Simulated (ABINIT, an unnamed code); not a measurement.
# Quasiparticle gap of AlBiO3 (R3c) in ABINIT

Wanted: ground state, empty states, screening and self-energy for AlBiO3 (R3c).

Method: LDA and many-body steps on it, plane waves, in ABINIT 10.8.3.

### 1. Set-up

Symmetry: R3c, No. 161, trigonal system. The conventional cell has a = 5.415 Å, b = 5.415 Å, c = 13.429 Å, α = 90.00°, β = 90.00°, γ = 120.00°. Nearest to Al lie 6 O at 1.90 to 2.00 Å. Bi has 6 O at 2.35 to 2.48 Å nearest. O has 2 Al at 1.90 to 2.00 Å and 2 Bi at 2.35 to 2.48 Å nearest. Farther neighbours and most contacts between anions are not listed.

Structure file:

```cif
data_structure
_symmetry_space_group_name_H-M 'P 1'
_symmetry_Int_Tables_number 1
_cell_length_a 5.4600
_cell_length_b 5.4600
_cell_length_c 5.4600
_cell_angle_alpha 59.457
_cell_angle_beta 59.457
_cell_angle_gamma 59.457
_cell_volume 113.68
loop_
_atom_site_label
_atom_site_type_symbol
_atom_site_fract_x
_atom_site_fract_y
_atom_site_fract_z
_atom_site_occupancy
Al1 Al 0.27861 0.27861 0.27861 1
Al2 Al 0.77861 0.77861 0.77861 1
Bi3 Bi 0.00558 0.00558 0.00558 1
Bi4 Bi 0.50558 0.50558 0.50558 1
O5 O 0.54987 0.08438 0.98505 1
O6 O 0.04987 0.48505 0.58438 1
O7 O 0.98505 0.54987 0.08438 1
O8 O 0.48505 0.58438 0.04987 1
O9 O 0.58438 0.04987 0.48505 1
O10 O 0.08438 0.98505 0.54987 1
```

The cell and positions are those that the Materials Project relaxed with its own functionals (PBE, PBE+U or r2SCAN), kept fixed. Spin-orbit coupling is left out unless a step names it.

### 2. Ground state

This step: ABINIT 10.8.3; DFT, LDA, plane waves, norm-conserving pseudopotentials.

The ground-state density comes first.

Input file run.abi:

```
acell 3*1.0 Angstrom
rprim 
  2.707567034593 1.563214556293 4.476274562592
  -2.707567034593 1.563214556293 4.476274562592
  0.000000000000 -3.126429112520 4.476274562616
ntypat 3
znucl 13 83 8
natom 10
typat 1 1 2 2 3 3 3 3 3 3
xred 
  0.278610000000 0.278610000000 0.278610000000
  0.778610000000 0.778610000000 0.778610000000
  0.005585000000 0.005585000000 0.005585000000
  0.505585000000 0.505585000000 0.505585000000
  0.549875000000 0.084381000000 0.985051000000
  0.049875000000 0.485051000000 0.584381000000
  0.985051000000 0.549875000000 0.084381000000
  0.485051000000 0.584381000000 0.049875000000
  0.584381000000 0.049875000000 0.485051000000
  0.084381000000 0.985051000000 0.549875000000
pp_dirpath "pseudos"
pseudos "Al.upf, Bi.upf, O.upf"
ecut 42
ngkpt 6 6 6
nshiftk 1
shiftk 0 0 0
kptopt 1
chksymbreak 0
nband 53
occopt 1
tolvrs 1e-10
nstep 60
prtwf 0
optforces 0
optstress 0
indata_prefix "in"
outdata_prefix "out"
tmpdata_prefix "tmp"
```

Launch:

```
$ OMP_NUM_THREADS=1 mpirun -n 4 abinit run.abi > log
```

Numbers of over 12 decimals in the logs are rounded to 6 here.

Output:

```text
.Version 10.8.3 of ABINIT. v10.8.2 released Aug 2026.

 Symmetries : space group R3 c (#161); Bravais hR (rhombohedral)
================================================================================
 Values of the parameters that define the memory need of the present run
     intxc =       0    ionmov =       0      iscf =       7    lmnmax =       6
     lnmax =       6     mgfft =      64  mpssoang =       3    mqgrid =    3001
     natom =      10  nloc_mem =       1    nspden =       1   nspinor =       1
    nsppol =       1      nsym =       6    n1xccc =    2501    ntypat =       3
    occopt =       1   xclevel =       1
-    mband =          53        mffmem =           1         mkmem =           8
       mpw =       10002          nfft =      262144          nkpt =          32
================================================================================
  Rough estimation (10% accuracy) of disk space for files :
================================================================================

--------------------------------------------------------------------------------
------------- Echo of variables that govern the present computation ------------
--------------------------------------------------------------------------------
 -outvars: echo values of preprocessed input variables --------
            acell      1.8897261259E+00  1.8897261259E+00  1.8897261259E+00 Bohr

      chksymbreak           0
             ecut      4.20000000E+01 Hartree
-          fftalg         312

              ixc       -1012
              kpt      0.00000000E+00  0.00000000E+00  0.00000000E+00
                       1.66666667E-01  0.00000000E+00  0.00000000E+00
                       3.33333333E-01  0.00000000E+00  0.00000000E+00
                       5.00000000E-01  0.00000000E+00  0.00000000E+00
                       1.66666667E-01  1.66666667E-01  0.00000000E+00
                       3.33333333E-01  1.66666667E-01  0.00000000E+00
                       5.00000000E-01  1.66666667E-01  0.00000000E+00
                      -3.33333333E-01  1.66666667E-01  0.00000000E+00
                      -1.66666667E-01  1.66666667E-01  0.00000000E+00
   [... 21 further rows ...]
                      -3.33333333E-01  5.00000000E-01  3.33333333E-01
                       5.00000000E-01  5.00000000E-01  5.00000000E-01
         kptrlatt        6    0    0      0    6    0      0    0    6
          kptrlen      6.13987220E+01
P           mkmem           8
            natom          10
            nband          53
            ngfft          64      64      64
             nkpt          32
            nstep          60
             nsym           6
           ntypat           3
              occ      2.000000  2.000000  2.000000  2.000000  2.000000  2.000000
                       2.000000  2.000000  2.000000  2.000000  2.000000  2.000000
                       2.000000  2.000000  2.000000  2.000000  2.000000  2.000000
                       2.000000  2.000000  2.000000  2.000000  2.000000  2.000000
                       2.000000  2.000000  2.000000  2.000000  2.000000  2.000000
                       2.000000  2.000000  2.000000  2.000000  2.000000  2.000000
                       2.000000  2.000000  2.000000  2.000000  2.000000  2.000000
                       2.000000  2.000000  0.000000  0.000000  0.000000  0.000000
                       0.000000  0.000000  0.000000  0.000000  0.000000
        optforces           0
        optstress           0
            prtwf           0
            rprim      2.7075670346E+00  1.5632145563E+00  4.4762745626E+00
[...]
spgroup         161

           tolvrs      1.00000000E-10

             xred      2.7861000000E-01  2.7861000000E-01  2.7861000000E-01
[...]
znucl       13.00000   83.00000    8.00000

================================================================================

 chkinp: Checking input parameters for consistency.

================================================================================
== DATASET  1 ==================================================================
-   mpi_nproc: 4, omp_nthreads: 1 (-1 if OMP is not activated)

--- !DatasetInfo
iteration_state: {dtset: 1, }
dimensions: {natom: 10, nkpt: 32, mband: 53, nsppol: 1, nspinor: 1, nspden: 1, mpw: 10002, }
cutoff_energies: {ecut:  42.0, pawecutdg:  -1.0, }
electrons: {nelect:   8.80000000E+01, charge:   0.00000000E+00, occopt:   1.00000000E+00, tsmear:   1.00000000E-02, }

 Real(R)+Recip(G) space primitive vectors, cartesian coordinates (Bohr,Bohr^-1):
 R(1)=  5.1165602  2.9540474  8.4589330  G(1)=  0.0977219  0.0564198  0.0394061
 R(2)= -5.1165602  2.9540474  8.4589330  G(2)= -0.0977219  0.0564198  0.0394061
 R(3)=  0.0000000 -5.9080948  8.4589330  G(3)=  0.0000000 -0.1128395  0.0394061
 Unit cell volume ucvol=  7.6711836E+02 bohr^3
 Angles (23,13,12)=  5.94571024E+01  5.94571024E+01  5.94571024E+01 degrees

 getcut: wavevector=  0.0000  0.0000  0.0000  ngfft=  64  64  64
         ecut(hartree)=     42.000   => boxcut(ratio)=   2.12632

--- Pseudopotential description ------------------------------------------------
- Al Generated using ONCVPSP code by D. R. Hamann
- 13.00000   3.00000  180309                  znucl, zion, pspdat
12 -1012 2 -1 1854                            pspcod,pspxc,lmax,lloc,mmax
[...]
12 -1012 2 -1 926                             pspcod,pspxc,lmax,lloc,mmax
     nproj     2     2     1
  pspatm : epsatm=    6.24525921
         --- l  ekb(1:nproj) -->
[...]
2   -1.033686
 pspatm: atomic psp has been read  and splines computed

   8.41508666E+03                                ecore*ucvol(ha*bohr**3)
--------------------------------------------------------------------------------

_setup2: Arith. and geom. avg. npw (full set) are    9973.495    9973.484

================================================================================

--- !BeginCycle
iteration_state: {dtset: 1, }
solver: {iscf: 7, nstep: 60, nline: 4, wfoptalg: 0, }
tolerances: {tolvrs: 1.00E-10, }

     iter   Etot(hartree)      deltaE(h)  residm     vres2
 ETOT  1  -567.43387731859    -5.674E+02 1.795E-01 4.724E+03
 ETOT  2  -567.68152803690    -2.477E-01 8.330E-02 4.032E+03
 ETOT  3  -568.52490841376    -8.434E-01 2.074E-02 2.425E+02
 ETOT  4  -568.55458929271    -2.968E-02 5.356E-03 2.224E+01
 ETOT  5  -568.55705892251    -2.470E-03 4.662E-03 2.514E+00
 ETOT  6  -568.55744530655    -3.864E-04 2.223E-03 1.491E-02
 ETOT  7  -568.55744702491    -1.718E-06 1.375E-03 1.797E-04
 ETOT  8  -568.55744705668    -3.177E-08 7.080E-04 2.424E-05
 ETOT  9  -568.55744705976    -3.074E-09 8.267E-04 1.382E-07
 ETOT 10  -568.55744705979    -3.786E-11 4.307E-04 2.573E-09
 ETOT 11  -568.55744705980    -2.615E-12 5.183E-04 5.128E-11

 At SCF step   11       vres2   =  5.13E-11 < tolvrs=  1.00E-10 =>converged.

--- !ResultsGS
iteration_state: {dtset: 1, }
comment   : Summary of ground state results
lattice_vectors:
- [  5.1165602,   2.9540474,   8.4589330, ]
- [ -5.1165602,   2.9540474,   8.4589330, ]
- [  0.0000000,  -5.9080948,   8.4589330, ]
lattice_lengths: [  10.31790,   10.31790,   10.31790, ]
lattice_angles: [ 59.457,  59.457,  59.457, ] # degrees, (23, 13, 12)
lattice_volume:   7.6711836E+02
convergence: {deltae: -2.615E-12, res2:  5.128E-11, residm:  5.183E-04, diffor:  0.000E+00, }
etotal    :  -5.68557447E+02
entropy   :   0.00000000E+00
fermie    :   2.87561273E-01
cartesian_stress_tensor: null
pressure_GPa: null
xred      :
- [  2.7861E-01,   2.7861E-01,   2.7861E-01, Al]
- [  7.7861E-01,   7.7861E-01,   7.7861E-01, Al]
- [  5.5850E-03,   5.5850E-03,   5.5850E-03, Bi]
- [  5.0558E-01,   5.0558E-01,   5.0558E-01, Bi]
- [  5.4988E-01,   8.4381E-02,   9.8505E-01,  O]
- [  4.9875E-02,   4.8505E-01,   5.8438E-01,  O]
- [  9.8505E-01,   5.4988E-01,   8.4381E-02,  O]
- [  4.8505E-01,   5.8438E-01,   4.9875E-02,  O]
- [  5.8438E-01,   4.9875E-02,   4.8505E-01,  O]
- [  8.4381E-02,   9.8505E-01,   5.4988E-01,  O]
cartesian_forces: null
force_length_stats: {min: null, max: null, mean: null, }

 Integrated electronic density in atomic spheres:
 ------------------------------------------------
 Atom  Sphere_radius  Integrated_density
[...]
================================================================================

 ----iterations are completed or convergence reached----

 Mean square residual over all n,k,spin=   14.093E-07; max=  51.826E-05
 reduced coordinates (array xred) for   10 atoms
[...]
0.049875000000      0.485051000000      0.584381000000
       0.985051000000      0.549875000000      0.084381000000
       0.485051000000      0.584381000000      0.049875000000
       0.584381000000      0.049875000000      0.485051000000
       0.084381000000      0.985051000000      0.549875000000
 rms dE/dt=  0.0000E+00; max dE/dt=  0.0000E+00; dE/dt below (all hartree)
    1       0.000000000000      0.000000000000      0.000000000000
    2       0.000000000000      0.000000000000      0.000000000000
    3       0.000000000000      0.000000000000      0.000000000000
    4       0.000000000000      0.000000000000      0.000000000000
    5       0.000000000000      0.000000000000      0.000000000000
    6       0.000000000000      0.000000000000      0.000000000000
    7       0.000000000000      0.000000000000      0.000000000000
    8       0.000000000000      0.000000000000      0.000000000000
    9       0.000000000000      0.000000000000      0.000000000000
   10       0.000000000000      0.000000000000      0.000000000000

 cartesian coordinates (angstrom) at end:
[...]
6     -1.178268    -0.990822     5.010325
    7      1.178268     2.135607     7.248463
    8     -0.268943     1.515821     5.010325
    9      1.447211    -0.524999     5.010325
   10     -2.438624    -0.047394     7.248463
 length scales=  1.889726125908  1.889726125908  1.889726125908 bohr
              =  1.000000000000  1.000000000000  1.000000000000 angstroms
 prteigrs : about to open file out_EIG
 Fermi (or HOMO) energy (hartree) =   0.28756   Average Vxc (hartree)=  -0.44857
 Eigenvalues (hartree) for nkpt=  32  k points:
 kpt#   1, nband= 53, wtk=  0.00463, kpt=  0.0000  0.0000  0.0000 (reduced coord)
  -5.31661   -5.31661   -3.03621   -3.03621   -3.03620   -3.03620   -3.03553   -3.03552
  -0.51582   -0.51582   -0.51409   -0.51350   -0.51350   -0.51058   -0.51058   -0.51034
  -0.50889   -0.50889   -0.40198   -0.31978   -0.31459   -0.31459   -0.29645   -0.29645
  -0.06027   -0.01419    0.01502    0.07813    0.07813    0.09249    0.09554    0.09554
   0.11429    0.22235    0.22235    0.23152    0.23152    0.23996    0.24172    0.24172
   0.25227    0.27220    0.27220    0.27774    0.50758    0.50758    0.51661    0.52175
   0.52742    0.52742    0.53149    0.62449    0.62863
 prteigrs : prtvol=0 or 1, do not print more k-points.

--- !EnergyTerms
iteration_state     : {dtset: 1, }
comment             : Components of total free energy in Hartree
kinetic             :  1.99517550436159E+02
hartree             :  1.49831859739990E+02
xc                  : -9.81703210079284E+01
Ewald energy        : -3.46748862590751E+02
psp_core            :  1.09697369933819E+01
local_psp           : -4.93693779440779E+02
non_local_psp       :  9.73636881013209E+00
total_energy        : -5.68557447059796E+02
total_energy_eV     : -1.54712362949730E+04
band_energy         : -6.53765389457982E+01

== END DATASET(S) ==============================================================
================================================================================

 -outvars: echo values of variables after computation  --------
           etotal     -5.6855744706E+02
            nband          53
             nkpt          32
          spgroup         161
 [... the other variables as echoed above ...]

 Calculation completed.
```

Wall time 3.7 min (4 MPI ranks of Arm Neoverse V1, shared host); peak memory 0.74 GiB.

This step gave:

- total energy: -15471.2363 eV
- gap: 2.829 eV
- k of the valence top: 0.5, 0.5, 0.1667
- k of the conduction bottom: 0.5, 0.5, 0
- least direct gap: 2.979 eV

The gap is indirect, with the least direct gap 0.15 eV higher.

(Continued in part 2 of 3.)

[Paths, hosts, dates, memory and timing lines, banners, echoed tables and standing remarks are left out of the program output.]

[Logs are printed without paths, hosts, clocks, repeated set-up lines and the standing remarks that a program may print on its own settings, such as how far it seeks lower states.]

[Runs of the session that timed out or met a known fault of the program may be left out.]

[Hosts, paths, dates, database ids (printed as entryN), source tags and the programs' standing remarks are cut or masked in the printed files.]

[G0W0 gaps are taken among the corrected bands and points alone; a level outside them can change the order at an edge.]

[Where the unnamed code stands beside ABINIT at settings called matched, ABINIT's density can come from a denser mesh and the files from another edition; pairs whose starting gaps differed by over 0.03 eV were left out, so agreement reads better than it is.]
